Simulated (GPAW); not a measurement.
## Energy-loss spectra of GaN at finite momentum

What would EELS show for GaN at finite q?

Program: GPAW 26.7.0. Level of theory: DFT, RPBE, plane-wave PAW (GPAW data sets), scalar-relativistic, RPA, finite momentum transfer. Results are calculated unless marked as measured.

### Step 1. The starting structure

Symmetry: F-43m, No. 216, cubic system. The conventional cell has a = 4.507 Å, b = 4.507 Å, c = 4.507 Å, α = 90.00°, β = 90.00°, γ = 90.00°. Nearest to Ga lie 4 N at 1.95 Å. Nearest to N lie 4 Ga at 1.95 Å. Farther neighbours and most contacts between anions are not listed.

Coordinates:

```cif
data_structure
_symmetry_space_group_name_H-M 'P 1'
_symmetry_Int_Tables_number 1
_cell_length_a 3.1869
_cell_length_b 3.1869
_cell_length_c 3.1869
_cell_angle_alpha 60.000
_cell_angle_beta 60.000
_cell_angle_gamma 60.000
_cell_volume 22.89
loop_
_atom_site_label
_atom_site_type_symbol
_atom_site_fract_x
_atom_site_fract_y
_atom_site_fract_z
_atom_site_occupancy
Ga1 Ga 0.00000 0.00000 0.00000 1
N2 N 0.25000 0.25000 0.25000 1
```

### Step 2. Ground state

First the ground state: is it a metal or has it a gap?

This step: DFT, RPBE, plane-wave PAW (GPAW data sets), scalar-relativistic, ground state (GPAW 26.7.0).

gs.py

```python
from ase import Atoms
from ase.dft.bandgap import bandgap
from gpaw import GPAW, PW, FermiDirac

atoms = Atoms(['Ga', 'N'],
              cell=[[0.000000000000, 2.253500607500, 2.253500607500],
                    [2.253500607500, 0.000000000000, 2.253500607500],
                    [2.253500607500, 2.253500607500, 0.000000000000]],
              scaled_positions=[[0.000000000000, 0.000000000000, 0.000000000000],
                                [0.250000000000, 0.250000000000, 0.250000000000]],
              pbc=[True, True, True])
atoms.calc = GPAW(mode=PW(400), xc='RPBE', kpts={'size': (9, 9, 9), 'gamma': True},
                  occupations=FermiDirac(0.05), maxiter=150, txt='gs.txt')
print('energy (eV)', atoms.get_potential_energy())
print('Fermi level (eV)', atoms.calc.get_fermi_level())
print('valence electrons', atoms.calc.get_number_of_electrons())
print('gap (eV)', bandgap(atoms.calc, output=None)[0])
print('direct gap (eV)', bandgap(atoms.calc, direct=True, output=None)[0])
atoms.calc.write('gs.gpw')
```

On the command line:

```
$ OMP_NUM_THREADS=1 python gs.py
```

Numbers of over 12 decimals in the logs are rounded to 6 here.

The log of the run:

```text
__  _  _
 | _ |_)|_||  |
 |__||  | ||/\| - 26.7.0

Versions:
  Python: 3.12.14
  ASE:    3.29.0
  Numpy:  2.5.5
  Scipy:  1.18.1
  Libxc:  7.0.0

Input parameters:
  mode=PW(ecut=400.0),
  kpts=MonkhorstPack(size=(9, 9, 9), gamma=True),
  maxiter=150,
  occupations=Occupations(name='fermi-dirac', width=0.05, fixmagmom=False),
  xc=XC(name='RPBE')

Diagonalizing LCAO Hamiltonian
Converting LCAO to pw mode

           N
[...]
|          1 |         6.688 |     2.000 |
|          2 |         6.690 |     2.000 |
[...]
|          6 |        17.033 |     0.000 |
|          7 |        17.033 |     0.000 |

Gap: 1.502 eV
Transition (v -> c):
  (s=0, k=0, n=3, [0.00, 0.00, 0.00]) -> (s=0, k=0, n=4, [0.00, 0.00, 0.00])
No difference between direct/indirect transitions

--- standard output ---
energy (eV) -9.405903
Fermi level (eV) 7.479323
valence electrons 8.0
gap (eV) 1.502041
direct gap (eV) 1.502041
[key lines of the parts left out:]
Converged in 8 steps
Free energy:      -9.405903
dipole moment: (-12.577568, -12.577568, -12.577568)  # |e|*Ang
```

Wall time 3.1 s (1 thread of Intel Xeon Platinum 8375C at 2.90GHz (Ice Lake), shared host); peak memory 0.12 GiB.

This step gave:

- energy: -9.406 eV
- Fermi energy: 7.479 eV
- gap on the k-mesh: 1.502 eV
- direct gap on the mesh: 1.502 eV
- electrons: 8

There is a gap, 1.50 eV on this mesh (points off the mesh can give less).

### Step 3. Bands for the response

At the fixed density, many empty bands are solved on the mesh of the response, since the spectrum sums over them.

This step: DFT, RPBE, plane-wave PAW (GPAW data sets), scalar-relativistic, bands at fixed density (GPAW 26.7.0).

nscf.py

```python
from ase.dft.bandgap import bandgap
from gpaw import GPAW, FermiDirac

calc = GPAW('gs.gpw').fixed_density(kpts={'size': (16, 16, 16), 'gamma': True}, nbands=24, convergence={'bands': 18},
                                    occupations=FermiDirac(0.001), txt='nscf.txt')
print('gap (eV)', bandgap(calc, output=None)[0])
print('direct gap (eV)', bandgap(calc, direct=True, output=None)[0])
print('top band over the Fermi level (eV)', min(calc.get_eigenvalues(kpt=k)[17] for k in range(len(calc.get_ibz_k_points()))) - calc.get_fermi_level())
calc.write('full.gpw', mode='all')
```

On the command line:

```
$ OMP_NUM_THREADS=1 python nscf.py
```

The log of the run:

```text
Diagonalizing LCAO Hamiltonian
Converting LCAO to pw mode
convergence criteria:
- Maximum integral of absolute [eigenst]ate change: 4e-08 eV^2 / valence electron
maximum number of iterations: 150

SCF iterations
|iter     |      energy | eigst |  dens |
|iter:   1||             | +3.00 |       |
|iter:   2||             | +1.01 |       |
|iter:   3||             | -1.71 |       |
|iter:   4||             | -3.69 |       |
|iter:   5||             | -6.06 |       |
|iter:   6||             | -7.25 |       |
|iter:   7||             | -8.21c|       |
SCF steps: 7
  __  _  _
 | _ |_)|_||  |
 |__||  | ||/\| - 26.7.0

Versions:
  Python: 3.12.14
  ASE:    3.29.0
  Numpy:  2.5.5
  Scipy:  1.18.1
  Libxc:  7.0.0

Input parameters:
  mode=PW(ecut=400.0),
  convergence={'bands': 18},
  gpts=array([15, 15, 15]),
  kpts=MonkhorstPack(size=(16, 16, 16), gamma=True),
  maxiter=150,
  nbands=24,
  occupations=Occupations(name='fermi-dirac', width=0.001, fixmagmom=False),
  parallel={},
  xc=XC(name='RPBE')

--- standard output ---
gap (eV) 1.502041
direct gap (eV) 1.502041
top band over the Fermi level (eV) 28.146219
```

It took 13 s on 1 thread; peak memory 0.16 GiB.

### Step 4. Loss at finite momentum

The inverse dielectric function at finite momentum is what electrons and inelastic X-rays measure.

This step: DFT, RPBE, plane-wave PAW (GPAW data sets), scalar-relativistic, RPA, finite momentum transfer (GPAW 26.7.0).

eels.py

```python
import numpy as np
from gpaw.response.df import DielectricFunction

df = DielectricFunction('full.gpw', frequencies={'type': 'nonlinear', 'domega0': 0.03, 'omega2': 8},
                        ecut=50,
                        eta=0.1,
                        nbands=18,
                        txt='df.txt')
for i, q_c in enumerate([[0.0625000000, 0.0625000000, 0.0000000000], [0.1250000000, 0.1250000000, 0.0000000000], [0.1875000000, 0.1875000000, 0.0000000000], [0.3750000000, 0.3750000000, 0.0000000000], [0.5000000000, 0.5000000000, 0.0000000000]]):
    df.get_eels_spectrum(xc='RPA', q_c=np.array(q_c), filename=f'eels_{i}.csv')
```

On the command line:

```
$ OMP_NUM_THREADS=1 python eels.py
```

The log of the run:

```text
Using integrator: PointIntegrator
NonLinearFrequencyDescriptor(from 0.000 to 49.462 eV, 464 points)
Nonperiodic BCs:  [False False False]
Using integrator: PointIntegrator
NonLinearFrequencyDescriptor(from 0.000 to 49.462 eV, 464 points)
Nonperiodic BCs:  [False False False]

Calculating chi0 body with:
    Ground state adapter containing:
    Number of spins: 1
    Number of kpoints: 4096
    Number of irreducible kpoints: 145
    Number of completely occupied states: 4
    Number of partially occupied states: 4

    Linear response parametrization:
    q_c: [0.0625, 0.0625, 0.0]
    Number of frequency points: 464
    Planewave cutoff: 50.0
    Number of bands: 18
    Number of planewaves: 15
    Broadening (eta): 0.1

Integrating chi0 body.

Symmetries of q_c:
    Direct symmetries (Uq -> q): 4
    Indirect symmetries (TUq -> q): 4
In total 8 allowed symmetries.

648 groups of equivalent kpoints. 84.1796875% reduction.

Integral kind: spectral function
```

Elapsed: 17 s, on 1 thread; peak memory 0.21 GiB.

Numbers from this step:

```
centre of weight of the strongest loss peak in the window : 21.22 eV
```

The loss function −Im 1/ε(q,E) has structure finer than the step of the table below, so its rows give means over 1 eV, whole bins alone (the curve runs from 0 to 28.0 eV). Peaks (eV: height): q = 0.17 Å⁻¹ 20.4: 2.93, 21.9: 3.20; q = 0.35 Å⁻¹ 19.7: 2.24, 22.6: 2.76; q = 0.52 Å⁻¹ 19.6: 1.86, 22.4: 2.80; q = 1.05 Å⁻¹ 18.7: 1.30, 22.4: 1.29, 26.4: 1.52; q = 1.39 Å⁻¹ 15.3: 0.627, 22.2: 0.767, 26.9: 1.25.

The momentum lies along (0.00, 0.00, 1.00); shown as far as the bands summed reach, 28 eV. The loss function −Im 1/ε(q,E) by energy loss; means over each step:

```
energy loss (eV)  q = 0.17 Å⁻¹  q = 0.35 Å⁻¹  q = 0.52 Å⁻¹  q = 1.05 Å⁻¹  q = 1.39 Å⁻¹
               1       0.00141        9.7e-4        7.1e-4        4.0e-4        3.0e-4
               2        0.0179       0.00676       0.00202        8.6e-4        6.5e-4
               3        0.0381        0.0290        0.0156       0.00153       0.00130
               4        0.0491        0.0445        0.0338       0.00490       0.00497
               5        0.0522        0.0515        0.0469        0.0191       0.00997
               6        0.0721        0.0624        0.0534        0.0353        0.0199
               7         0.114         0.115         0.101        0.0740        0.0424
               8         0.192         0.179         0.167        0.0936        0.0630
               9         0.185         0.187         0.173         0.121        0.0893
              10         0.201         0.191         0.169         0.119        0.0977
              11         0.216         0.205         0.187         0.124         0.105
              12         0.183         0.186         0.189         0.175         0.144
              13         0.225         0.231         0.233         0.219         0.183
              14         0.281         0.270         0.276         0.302         0.286
              15         0.392         0.417         0.441         0.534         0.483
              16         0.565         0.611         0.657         0.648         0.451
              17         0.820         0.882         0.868         0.594         0.470
              18          1.09          1.09          1.17         0.959         0.628
              19          1.67          1.68          1.64          1.13         0.700
              20          2.42          2.03          1.61         0.932         0.653
              21          2.67          2.24          1.67         0.932         0.678
              22          2.81          2.64          2.28          1.03         0.712
              23          1.95          2.02          2.01          1.01         0.667
              24          1.55          1.54          1.49         0.922         0.545
              25          1.39          1.39          1.42          1.15         0.675
              26          1.04          1.16          1.28          1.37         0.915
              27         0.764         0.856          1.01          1.27          1.18
```

### Step 5. What came out

| Quantity | Value |
| --- | --- |
| centre of weight of the strongest loss peak in the window (loss at finite momentum, q = 0.17 per Å) | 21.2 eV |

At q = 0.17 Å⁻¹ the loss function has distinct maxima near 19.7 eV, 20.5 eV, 21.9 eV and 24.5 eV. Heights and fine structure depend on the k-mesh and the broadening typed. The window ends at 28 eV, and stronger loss can lie above it. Excitons are missing, and the RPBE gap sets the onset of loss too low as a rule. Besides steps told in other documents, this task had 1 run with a known fault of program or setting; those not told in a step above aren't shown.

[Machine, clock and banner lines and Python warnings are left out of the logs.]

[Logs are printed without paths, hosts, clocks, repeated set-up lines and the standing remarks that a program may print on its own settings, such as how far it seeks lower states.]

[Hosts, paths, dates, database ids (printed as entryN), source tags and the programs' standing remarks are cut or masked in the printed files.]
